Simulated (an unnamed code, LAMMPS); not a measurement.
**A frame of liquid (Li,K)Br from 1100 K, run at 600 K (70 atoms): a short ab initio trajectory**

How do the atoms of a frame of liquid (Li,K)Br from 1100 K, run at 600 K (70 atoms) move, and what local order do they keep?

Calculated with the unnamed code; Kohn-Sham DFT, RPBE, PAW (set soft_2), plane waves.

## (1) The structure

The cell holds 70 atoms: 21 Li, 14 K and 35 Br. Cell: a = 13.599 Å, b = 13.599 Å, c = 13.599 Å, α = 90.0°, β = 90.0°, γ = 90.0°. 70 atoms (21 Li, 14 K, 35 Br) placed at random at 2.3 g/cm³, melted at 1800 K for 10 ps at fixed volume with the Lennard-Jones and Coulomb ion parameters for SPC/E (Joung and Cheatham, J. Phys. Chem. B 112, 9020 (2008)), full charges. Snapshot at the end of a hold of 20 ps at 1100 K and fixed volume.

Before any run, some limits are plain. The network of bonds at the start is that of the classical potential that made the cell, and needn't be the one that DFT or experiment would give. The cell was made at 1100 K but the dynamics is set to 600 K: the trajectory isn't one at 1100 K. The ion parameters were fitted for water, not for melts, so the starting structure of this cell may lie well off the real melt's. Sampling is at Γ alone, for a cell whose shortest periodic width is 14 Å.

## (2) How the cell was made

A classical potential makes the cell.

This step: classical MD, Lennard-Jones and Coulomb ion parameters for SPC/E (Joung and Cheatham, J. Phys. Chem. B 112, 9020 (2008)), full charges (LAMMPS 22 Jul 2025 - Update 4).

Input file in.lmp:

```
# melt-quench of Li21K14Br35
units metal
atom_style charge
boundary p p p
region box block 0 13.5994 0 13.5994 0 13.5994
create_box 3 box
mass 1 6.9400   # Li
mass 2 39.0983   # K
mass 3 79.9040   # Br
create_atoms 1 random 21 172090 NULL overlap 2.2 maxtry 2000
create_atoms 2 random 14 172097 NULL overlap 2.2 maxtry 2000
create_atoms 3 random 35 172104 NULL overlap 2.2 maxtry 2000
pair_style lj/cut/coul/long 9.0
pair_modify mix arithmetic tail yes
pair_coeff 1 1 0.014602 1.4094   # Li
pair_coeff 2 2 0.018634 2.8384   # K
pair_coeff 3 3 0.001169 4.9017   # Br
set type 1 charge 1
set type 2 charge 1
set type 3 charge -1
kspace_style pppm 1.0e-4
neigh_modify delay 0 every 1 check yes
thermo_style custom step time temp pe press density
thermo_modify norm yes
timestep 0.002
thermo 100
min_style cg
minimize 1e-4 1e-4 200 2000
reset_timestep 0
velocity all create 1800 172091 mom yes dist gaussian
fix lim all nve/limit 0.05
fix lan all langevin 1800 1800 0.2 172092 zero yes
thermo 500
run 1000 post no
# [... 10 lines left out ...]
compute msd all msd com yes
thermo 2500
fix md all nvt temp 1100 1100 0.2
run 10000 post no
print "== T1100: mean square displacement over the hold $(c_msd[4]:%.2f) A^2"
unfix md
uncompute msd
write_dump all custom T1100.dump id type xs ys zs modify sort id
```

On the command line:

```
$ lmp -in in.lmp -log none -nocite
```

Numbers of over 12 decimals in the logs are rounded to 6 here.

The log of the run:

```text
LAMMPS (22 Jul 2025 - Update 4)
Created orthogonal box = (0 0 0) to (13.5994 13.5994 13.5994)
Created 21 atoms
Created 14 atoms
Created 35 atoms
PPPM initialization ...
  G vector (1/distance) = 0.30619836
  grid = 9 9 9
  estimated relative force accuracy = 7.9021247e-05
   Step          Time           Temp          PotEng         Press         Density
         0   0              0              3.7872446      1076411        2.3040129
        89   0.178          0             -3.8526475     -1209.5252      2.3040129
89 steps with 70 atoms
Minimization stats:
  Stopping criterion = energy tolerance
[... 18 lines left out ...]
5000 steps with 70 atoms
   Step          Time           Temp          PotEng         Press         Density
[... 5 lines left out ...]
2500 steps with 70 atoms
   Step          Time           Temp          PotEng         Press         Density
[... 2 lines left out ...]
     12500   25             1171.2578     -3.7267426      7428.7667      2.3040129
     15000   30             1150.0849     -3.7216198      2450.0418      2.3040129
     17500   35             1035.2377     -3.7234209      6168.5554      2.3040129
     18500   37             1157.4816     -3.7136351      4846.6841      2.3040129
10000 steps with 70 atoms
== T1100: mean square displacement over the hold 33.64 A^2
```

## (3) Dynamics at 600 K

A Langevin thermostat couples each atom to a heat bath, at the price of damped dynamics. The time step is 1.0 fs.

Input file input.yaml:

```yaml
crystal:
  lattice:
    - [13.5994, 0.0, 0.0]
    - [0.0, 13.5994, 0.0]
    - [0.0, 0.0, 13.5994]
  atoms:
    - { symbol: Li, position: [0.84757, 0.54072, 0.05252] }
    - { symbol: Li, position: [0.69605, 0.11806, 0.84686] }
    - { symbol: Li, position: [0.64667, 0.97217, 0.29729] }
    - { symbol: Li, position: [0.40868, 0.8761, 0.17734] }
    - { symbol: Li, position: [0.74845, 0.2704, 0.04827] }
    - { symbol: Li, position: [0.47042, 0.66205, 0.46667] }
    - { symbol: Li, position: [0.13667, 0.24046, 0.49894] }
    - { symbol: Li, position: [0.96677, 0.14184, 0.88362] }
    - { symbol: Li, position: [0.27132, 0.39022, 0.29613] }
    - { symbol: Li, position: [0.27186, 0.52546, 0.666] }
    - { symbol: Li, position: [0.30145, 0.6666, 0.33616] }
    - { symbol: Li, position: [0.6552, 0.72514, 0.06256] }
    - { symbol: Li, position: [0.79536, 0.29371, 0.60842] }
    - { symbol: Li, position: [0.93901, 0.10838, 0.27725] }
    - { symbol: Li, position: [0.08579, 0.35297, 0.14611] }
    - { symbol: Li, position: [0.46947, 0.90684, 0.9259] }
    - { symbol: Li, position: [0.86152, 0.93352, 0.9709] }
    - { symbol: Li, position: [0.51335, 0.16291, 0.14631] }
    - { symbol: Li, position: [0.02511, 0.54412, 0.48691] }
    - { symbol: Li, position: [0.19623, 0.05983, 0.74346] }
    - { symbol: Li, position: [0.12225, 0.77198, 0.56086] }
    - { symbol: K, position: [0.53766, 0.99644, 0.54324] }
    - { symbol: K, position: [0.57325, 0.3555, 0.35574] }
    - { symbol: K, position: [0.31056, 0.28058, 0.00459] }
    - { symbol: K, position: [0.95304, 0.45139, 0.76413] }
    - { symbol: K, position: [0.16452, 0.96549, 0.01333] }
    - { symbol: K, position: [0.91678, 0.02643, 0.59896] }
    - { symbol: K, position: [0.46977, 0.53229, 0.06848] }
    - { symbol: K, position: [0.51898, 0.32769, 0.71372] }
    - { symbol: K, position: [0.27419, 0.04439, 0.33077] }
    - { symbol: K, position: [0.13106, 0.63548, 0.97976] }
    - { symbol: K, position: [0.81045, 0.7517, 0.74678] }
    - { symbol: K, position: [0.44534, 0.76314, 0.7264] }
    - { symbol: K, position: [0.7618, 0.59381, 0.42337] }
    - { symbol: K, position: [0.96052, 0.78837, 0.28234] }
    - { symbol: Br, position: [0.47958, 0.77032, 0.06632] }
    - { symbol: Br, position: [0.22519, 0.81835, 0.25218] }
    - { symbol: Br, position: [0.46597, 0.58399, 0.29877] }
    - { symbol: Br, position: [0.09076, 0.24886, 0.29404] }
    - { symbol: Br, position: [0.7426, 0.41683, 0.15321] }
    - { symbol: Br, position: [0.98472, 0.54829, 0.30123] }
    - { symbol: Br, position: [0.37992, 0.24359, 0.24062] }
    - { symbol: Br, position: [0.09406, 0.93115, 0.50114] }
    - { symbol: Br, position: [0.93771, 0.05889, 0.08865] }
    - { symbol: Br, position: [0.59403, 0.76005, 0.56727] }
    - { symbol: Br, position: [0.48438, 0.91747, 0.34117] }
    - { symbol: Br, position: [0.68792, 0.60039, 0.94282] }
    - { symbol: Br, position: [0.00397, 0.25182, 0.61342] }
    - { symbol: Br, position: [0.95492, 0.9775, 0.81316] }
    - { symbol: Br, position: [0.31372, 0.19159, 0.56594] }
    - { symbol: Br, position: [0.30804, 0.91182, 0.83003] }
    - { symbol: Br, position: [0.67841, 0.10094, 0.16242] }
    - { symbol: Br, position: [0.40085, 0.03257, 0.07686] }
    - { symbol: Br, position: [0.36426, 0.49241, 0.83182] }
    - { symbol: Br, position: [0.82199, 0.039, 0.39633] }
    - { symbol: Br, position: [0.86315, 0.43684, 0.52901] }
    - { symbol: Br, position: [0.64861, 0.94599, 0.85965] }
    - { symbol: Br, position: [0.69836, 0.78935, 0.23055] }
    - { symbol: Br, position: [0.22954, 0.48842, 0.14854] }
    - { symbol: Br, position: [0.82553, 0.25071, 0.84954] }
    - { symbol: Br, position: [0.57607, 0.23931, 0.95659] }
    - { symbol: Br, position: [0.6876, 0.13146, 0.63167] }
    - { symbol: Br, position: [0.50581, 0.46555, 0.53681] }
    - { symbol: Br, position: [0.10749, 0.61596, 0.76834] }
    - { symbol: Br, position: [0.93649, 0.714, 0.55558] }
    - { symbol: Br, position: [0.15037, 0.16419, 0.89343] }
    - { symbol: Br, position: [0.99181, 0.41834, 0.98794] }
    - { symbol: Br, position: [0.90573, 0.73773, 0.05468] }
    - { symbol: Br, position: [0.19584, 0.44063, 0.50156] }
    - { symbol: Br, position: [0.30995, 0.70487, 0.53377] }
kpoints:
  mp_grid: { grid: [1, 1, 1] }
hamiltonian:
  xc: rpbe
scf:
  occupations: { method: fixed }
output:
  forces: true
md:
  timestep: 1.0
  n_steps: 138
  ensemble: nvt_langevin
  temperature: 600
  initial_velocities: maxwell_boltzmann
  seed: 7394
```

On the command line:

```
$ dft run input.yaml --threads 4 --pin off --max-ram 8192MiB --backend cpu --events-out ev --progress --plain --runs-dir out
```

The log of the run:

```text
Warning: md: disabling space-group detection — thermal motion breaks the input geometry's symmetry, so no spatial operation reduces the k-mesh or symmetrises the density; time reversal is kept, so that k and −k are solved as one point where they differ and the mesh holds both, and exact exchange and, on two spinor components, a DFT+U term hold to it where the run has them: [...]
Engine: dft, aarch64-unknown-linux-gnu
Pseudopotentials: kind: paw
Pseudopotential: Li, paw, valence charge 3, recommended cutoff 420 eV (normal), Li.paw
Pseudopotential: K, paw, valence charge 9, recommended cutoff 420 eV (normal), K.paw
Pseudopotential: Br, paw, valence charge 7, recommended cutoff 420 eV (normal), Br.paw
Functional definition: RPBE
  parameter kappa = 0.804
  parameter beta = 0.066725
  exchange = rpbe_x(kappa = kappa, mu = beta*pi^2/3)
  correlation = pbe_c(beta = beta)
Crystal: 70 atoms, lattice volume = 2515.123 Å³
Basis set: ecut = 420 eV, 49173 PW (Γ), exchange–correlation on 192×192×192 points (8 copies of the dense FFT grid, shifted against one another)
Bands: 287, of which v1, the nominal top of the filled ones, is band 217 counted from 1 (216 counted from 0)
Symmetry: 1 space group operations
k-points: 1
Non-local potential: Li, projectors of the file, l = 0: 3, l = 1: 2, l = 2: 1
Non-local potential: K, projectors of the file, l = 0: 3, l = 1: 2, l = 2: 2
Non-local potential: Br, projectors of the file, l = 0: 2, l = 1: 2, l = 2: 2
PAW form: soft (Blöchl's): semilocal exchange-correlation on the pseudo side does not see the compensation charge
PAW frozen core: K, regenerated for the run's functional, and the local potential with it (the file was generated under x = pbe(κ = 0.804, μ = 0.219515), c = pbe(β = 0.066725))
PAW frozen core: Br, regenerated for the run's functional, and the local potential with it (the file was generated under x = pbe(κ = 0.804, μ = 0.219515), c = pbe(β = 0.066725))
PAW one-centre angular grid: Li, 110 points (default); XC on 64 Gauss nodes
PAW one-centre angular grid: K, 110 points (default); XC on 64 Gauss nodes
PAW one-centre angular grid: Br, 110 points (default); XC on 64 Gauss nodes
Initial density: superposition of atomic densities (neutral atoms: chi_scale 0, normalization atom), corrected by the library's trained network
Initial wavefunctions: pseudopotential atomic-orbital guess
Functional: x = rpbe, c = pbe(β = 0.066725)
SCF iter   1: F=—  HF=-123640.129420 eV  |F-HF|=—  |Δ(HF+E_count)|=         —  Δρ=1.91e-3  dr2=1.43e-1  ethr=1.77e-3  ⟨swp⟩=6.0  Hψ=919  notcnv=0  defer=66
preconditioner: auto → Resta (q_TF=auto, 2.036 Å⁻¹)  ε∞=2.3  [insulator: Δε(μ)=3.136 eV  Ē_g=12.602 eV  n_scr=364 (ndim 8)  ℏωp=14.1 eV  f_vac=0.154  ε∞_Penn≈2.3]
SCF iter   2: F=—  HF=-123640.118388 eV  |F-HF|=—  |Δ(HF+E_count)|=   1.10e-2  Δρ=1.03e-3  dr2=2.84e-2  ethr=3.30e-5  ⟨swp⟩=4.0  Hψ=405  notcnv=0  defer=68
SCF iter   3: F=—  HF=-123640.119073 eV  |F-HF|=—  |Δ(HF+E_count)|=   6.85e-4  Δρ=2.60e-4  dr2=3.28e-3  ethr=6.55e-6  ⟨swp⟩=4.0  Hψ=442  notcnv=0  defer=63
automatic band count: iteration 3 solves 282 bands in place of 287: the levels show a gap, and the empty bands left out lie too high to hold charge; the band table lists the bands solved (type scf.n_extra_bands for more)
SCF iter   4: F=—  HF=-123640.119917 eV  |F-HF|=—  |Δ(HF+E_count)|=   8.44e-4  Δρ=6.11e-5  dr2=1.27e-4  ethr=7.57e-7  ⟨swp⟩=2.0  Hψ=328  notcnv=0  defer=63
SCF iter   5: F=—  HF=-123640.120109 eV  |F-HF|=—  |Δ(HF+E_count)|=   1.92e-4  Δρ=1.88e-5  dr2=1.17e-5  ethr=2.92e-8  ⟨swp⟩=2.0  Hψ=405  notcnv=0  defer=63
SCF iter   6: F=—  HF=-123640.120081 eV  |F-HF|=—  |Δ(HF+E_count)|=   2.82e-5  Δρ=5.70e-6  dr2=1.27e-6  ethr=2.69e-9  ⟨swp⟩=2.0  Hψ=498  notcnv=0  defer=63
SCF iter   7: F=—  HF=-123640.120083 eV  |F-HF|=—  |Δ(HF+E_count)|=   2.02e-6  Δρ=1.50e-6  dr2=8.72e-8  ethr=2.94e-10  ⟨swp⟩=2.0  Hψ=398  notcnv=0  defer=63
SCF iter   8: F=-123640.120083 eV  HF=-123640.120083 eV  |F-HF|=4.99e-9  |Δ(HF+E_count)|=   2.53e-7  Δρ=4.67e-7  dr2=8.98e-9  ethr=1.61e-11  ⟨swp⟩=4.0  Hψ=899  notcnv=0
SCF 1 converged in 8 iterations: F = -123640.120083 eV  dr2 = 8.98e-9
  greatest PAW one-centre occupation: 1.000 electrons in one spin orbital (limit 2), on the Li atom at site 19 (counted from 0), in its partial waves of l = 0
md step     0: t =     0.00 fs  T =   591.4 K  F+E_penalty+E_count = -123640.12008308 eV  E_kin = 5.351364 eV  (8 SCF iters)
[... from here on, the SCF cycles and remarks between the steps are left out ...]
md step     1: t =     1.00 fs  T =   592.5 K  F+E_penalty+E_count = -123640.07530821 eV  E_kin = 5.361003 eV  (6 SCF iters)
md step     2: t =     2.00 fs  T =   594.9 K  F+E_penalty+E_count = -123640.02630355 eV  E_kin = 5.382641 eV  (6 SCF iters)
md step     3: t =     3.00 fs  T =   583.1 K  F+E_penalty+E_count = -123639.97415101 eV  E_kin = 5.275667 eV  (6 SCF iters)
md step     4: t =     4.00 fs  T =   559.0 K  F+E_penalty+E_count = -123639.91809525 eV  E_kin = 5.058140 eV  (6 SCF iters)
md step     5: t =     5.00 fs  T =   577.6 K  F+E_penalty+E_count = -123639.85929853 eV  E_kin = 5.226448 eV  (4 SCF iters)
md step     6: t =     6.00 fs  T =   573.9 K  F+E_penalty+E_count = -123639.80105233 eV  E_kin = 5.193132 eV  (4 SCF iters)
md step     7: t =     7.00 fs  T =   558.4 K  F+E_penalty+E_count = -123639.74271931 eV  E_kin = 5.052870 eV  (4 SCF iters)
md step     8: t =     8.00 fs  T =   568.4 K  F+E_penalty+E_count = -123639.68148972 eV  E_kin = 5.143302 eV  (4 SCF iters)
md step     9: t =     9.00 fs  T =   557.6 K  F+E_penalty+E_count = -123639.62064561 eV  E_kin = 5.045198 eV  (4 SCF iters)
md step    10: t =    10.00 fs  T =   526.4 K  F+E_penalty+E_count = -123639.56320458 eV  E_kin = 4.762808 eV  (6 SCF iters)
md step    11: t =    11.00 fs  T =   507.4 K  F+E_penalty+E_count = -123639.51043740 eV  E_kin = 4.590623 eV  (4 SCF iters)
md step    12: t =    12.00 fs  T =   512.0 K  F+E_penalty+E_count = -123639.46419523 eV  E_kin = 4.632458 eV  (4 SCF iters)
md step    13: t =    13.00 fs  T =   495.5 K  F+E_penalty+E_count = -123639.42299735 eV  E_kin = 4.483258 eV  (4 SCF iters)
md step    14: t =    14.00 fs  T =   498.5 K  F+E_penalty+E_count = -123639.38627411 eV  E_kin = 4.510880 eV  (4 SCF iters)
md step    15: t =    15.00 fs  T =   491.1 K  F+E_penalty+E_count = -123639.36032325 eV  E_kin = 4.443499 eV  (4 SCF iters)
md step    16: t =    16.00 fs  T =   494.1 K  F+E_penalty+E_count = -123639.34613392 eV  E_kin = 4.470767 eV  (4 SCF iters)
md step    17: t =    17.00 fs  T =   490.7 K  F+E_penalty+E_count = -123639.33465353 eV  E_kin = 4.439974 eV  (4 SCF iters)
md step    18: t =    18.00 fs  T =   502.7 K  F+E_penalty+E_count = -123639.32399095 eV  E_kin = 4.548467 eV  (4 SCF iters)
md step    19: t =    19.00 fs  T =   479.9 K  F+E_penalty+E_count = -123639.31840679 eV  E_kin = 4.342219 eV  (4 SCF iters)
md step    20: t =    20.00 fs  T =   468.5 K  F+E_penalty+E_count = -123639.31855687 eV  E_kin = 4.238884 eV  (6 SCF iters)
md step    21: t =    21.00 fs  T =   442.8 K  F+E_penalty+E_count = -123639.32595492 eV  E_kin = 4.006566 eV  (4 SCF iters)
md step    22: t =    22.00 fs  T =   431.9 K  F+E_penalty+E_count = -123639.33922292 eV  E_kin = 3.908067 eV  (4 SCF iters)
md step    23: t =    23.00 fs  T =   428.4 K  F+E_penalty+E_count = -123639.35593715 eV  E_kin = 3.876111 eV  (4 SCF iters)
[...]
md step   131: t =   131.00 fs  T =   616.1 K  F+E_penalty+E_count = -123640.80477879 eV  E_kin = 5.575029 eV  (4 SCF iters)
md step   132: t =   132.00 fs  T =   590.2 K  F+E_penalty+E_count = -123640.76251124 eV  E_kin = 5.340591 eV  (4 SCF iters)
md step   133: t =   133.00 fs  T =   572.4 K  F+E_penalty+E_count = -123640.72497695 eV  E_kin = 5.179496 eV  (4 SCF iters)
md step   134: t =   134.00 fs  T =   572.0 K  F+E_penalty+E_count = -123640.68917770 eV  E_kin = 5.175704 eV  (4 SCF iters)
md step   135: t =   135.00 fs  T =   538.3 K  F+E_penalty+E_count = -123640.65302733 eV  E_kin = 4.870801 eV  (4 SCF iters)
md step   136: t =   136.00 fs  T =   532.7 K  F+E_penalty+E_count = -123640.62061301 eV  E_kin = 4.819784 eV  (4 SCF iters)
md step   137: t =   137.00 fs  T =   530.9 K  F+E_penalty+E_count = -123640.59564852 eV  E_kin = 4.803402 eV  (4 SCF iters)
md step   138: t =   138.00 fs  T =   537.3 K  F+E_penalty+E_count = -123640.57877847 eV  E_kin = 4.861892 eV  (6 SCF iters)
SCF converged after 6 iterations
Free energy (F): -123640.578778 eV
Harris-Foulkes:  -123640.578778 eV  (|F-HF|=8.40e-9)
Internal energy: -123640.578778 eV  (E = F + TS)
E sigma→0 (E₀):  -123640.578778 eV
Fermi energy:    0.521019 eV
--- Per-component energies (eV) ---
  E_band       = -4808.466224
  E_kinetic    = 8686.250937
  E_local      = -22937.684218  (includes V_loc(G=0)·N_el)
  E_nonlocal   = 1902.359277
  E_hartree    = 7418.603103
  E_xc         = -11427.594744
  E_vxc        = -6238.438752  (∫ρ·V_xc dr)
  E_paw        = -90274.055967  (= ΣΔE_a)
  E_vpaw       = -1058.159195  (= ΣTr[D̂ρ^β])
  E_aug_tail   = 0.000233  (compensation charges beyond the density's cutoff)
  E_ewald      = -17005.684866
  E_core_change = -2.772534  (= ΣΔE_core)
  E_smearing   = -0.000000  (= −TS)
  E_closure    = -0.000000  (closes the sum)
  Σ components = -123640.578778   (vs F -123640.578778, Δ=0.00e0)
--- Forces (eV/Å), atoms counted from 1 ---
  atom   1  Li     0.11027327    -0.04679698    -0.13519433
  atom   2  Li     0.14463445    -0.22951324    -0.25850452
  atom   3  Li    -0.15608027     0.65397524     0.08632796
  atom   4  Li     0.48948012     0.09867119     0.03614771
  atom   5  Li     0.57744921    -0.00803042     0.21649508
  atom   6  Li     0.08457999     0.09418640    -0.03363430
  atom   7  Li    -0.03589902    -0.77804905     0.33045025
  atom   8  Li     0.03711932     0.02416030    -0.51271369
  atom   9  Li    -0.29401403     0.87564311     0.22173992
  atom  10  Li    -0.05616746    -0.12023001     0.09003162
  atom  11  Li    -0.02594766     0.08922142    -0.23506741
  atom  12  Li    -0.19786914    -0.23132791    -1.12495893
  atom  13  Li     0.00110757    -1.11151226    -0.27813419
  atom  14  Li    -0.30884670     0.35170783    -0.00446665
[...]
atom  69  Br    -0.60323449    -0.06963725    -0.10747134
  atom  70  Br     0.46763514    -0.18633038    -0.09456494
  max |Σ_I F_I| component: 5.07e-5 eV/Å
--- MD trajectory: 138 steps, t = 0.0 → 138.0 fs ---
  final state: T = 537.3 K   F+E_penalty+E_count = -123640.57877847 eV   E_kin = 4.861892 eV
```

It took 22 min on 4 threads of Arm Neoverse V2, shared host; peak memory 2.4 GiB; 87 min of CPU time.

The program notes that it switched symmetry off.

Rows from the run:

```csv
time (fs),T (K),potential (meV/atom)
0.0,591,0.0
9.0,558,7.1
18.0,503,11.4
28.0,442,8.9
37.0,505,5.2
46.0,518,3.7
55.0,523,2.7
64.0,557,-1.0
74.0,574,-2.2
83.0,594,-2.8
92.0,590,-8.7
101.0,630,-15.3
110.0,622,-18.5
120.0,640,-16.8
129.0,627,-11.1
138.0,537,-6.6
```

Mean square displacement from the first frame to the last: Li 0.71 Å², K 0.25 Å², Br 0.13 Å².

Mean square displacement against time lag:

```csv
time lag (fs),Br (Å²),K (Å²),Li (Å²)
1.0,1.7e-5,3.1e-5,2.4e-4
3.0,1.5e-4,2.7e-4,0.00211
6.0,5.9e-4,0.00108,0.00836
9.0,0.00132,0.00239,0.0185
15.0,0.00353,0.00641,0.0494
18.0,0.00500,0.00906,0.0693
20.0,0.00609,0.0110,0.0839
23.0,0.00790,0.0143,0.107
26.0,0.00990,0.0180,0.133
29.0,0.0121,0.0220,0.159
32.0,0.0144,0.0263,0.186
37.0,0.0187,0.0340,0.231
40.0,0.0215,0.0390,0.257
43.0,0.0244,0.0443,0.283
46.0,0.0274,0.0498,0.307
49.0,0.0306,0.0555,0.330
52.0,0.0339,0.0614,0.351
54.0,0.0361,0.0654,0.364
60.0,0.0430,0.0779,0.398
63.0,0.0466,0.0844,0.412
66.0,0.0502,0.0910,0.426
69.0,0.0538,0.0978,0.437
```

Over the second half of 138 fs the temperature averages 604 K with swings of 35 K r.m.s. From first frame to last Li has the largest mean square displacement, 0.71 Å² at the end; the farthest move is 1.59 Å. The run spans 0.14 ps, too short for its means to be equilibrium values.

(Continued in part 2 of 2.)

[Logs are printed without paths, hosts, clocks, repeated set-up lines and the standing remarks that a program may print on its own settings, such as how far it seeks lower states.]

[Hosts, paths, dates, database ids (printed as entryN), source tags and the programs' standing remarks are cut or masked in the printed files.]
